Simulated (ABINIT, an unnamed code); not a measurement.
Planning a run of ABINIT 10.8.3 on MoSe2 (P6_3/mmc). The input:

```
acell 3*1.0 Angstrom
rprim 
  3.287999999975 0.000000000006 0.000000000000
  -1.643999999993 2.847491527619 0.000000000000
  0.000000000000 0.000000000000 12.900000000000
ntypat 2
znucl 42 34
natom 6
typat 1 1 2 2 2 2
xred 
  0.333333333333 0.666666666667 0.250000000000
  0.666666666667 0.333333333333 0.750000000000
  0.333333333333 0.666666666667 0.625000000000
  0.666666666667 0.333333333333 0.125000000000
  0.333333333333 0.666666666667 0.875000000000
  0.666666666667 0.333333333333 0.375000000000
pp_dirpath "pseudos"
pseudos "Mo.upf, Se.upf"
ecut 48
ngkpt 6 6 1
nshiftk 1
shiftk 0 0 0
kptopt 1
chksymbreak 0
istwfk *1
occopt 1
irdwfk 1
optdriver 3
nband 209
ecuteps 5.2
inclvkb 2
awtr 1
symchi 1
indata_prefix "in"
outdata_prefix "out"
tmpdata_prefix "tmp"
```

The database entry behind the starting cell has ideal inner coordinates that were not refined, so it need not match the best structure at ambient conditions.

```sh
OMP_NUM_THREADS=1 mpirun -n 16 abinit run.abi > log
```

Q: How long will it take on 16 MPI ranks of Intel Xeon 6975P-C (Granite Rapids), shared host, and how much memory?

It took 3.6 min; on shared hardware allow 1.8 min to 7.3 min. Peak host memory was 12 GiB.

[Paths, hosts, dates, memory and timing lines, banners, echoed tables and standing remarks are left out of the program output.]

[Logs are printed without paths, hosts, clocks, repeated set-up lines and the standing remarks that a program may print on its own settings, such as how far it seeks lower states.]

[Runs of the session that timed out or met a known fault of the program may be left out.]

[Hosts, paths, dates, database ids (printed as entryN), source tags and the programs' standing remarks are cut or masked in the printed files.]

[G0W0 gaps are taken among the corrected bands and points alone; a level outside them can change the order at an edge.]

[Where the unnamed code stands beside ABINIT at settings called matched, ABINIT's density can come from a denser mesh and the files from another edition; pairs whose starting gaps differed by over 0.03 eV were left out, so agreement reads better than it is.]
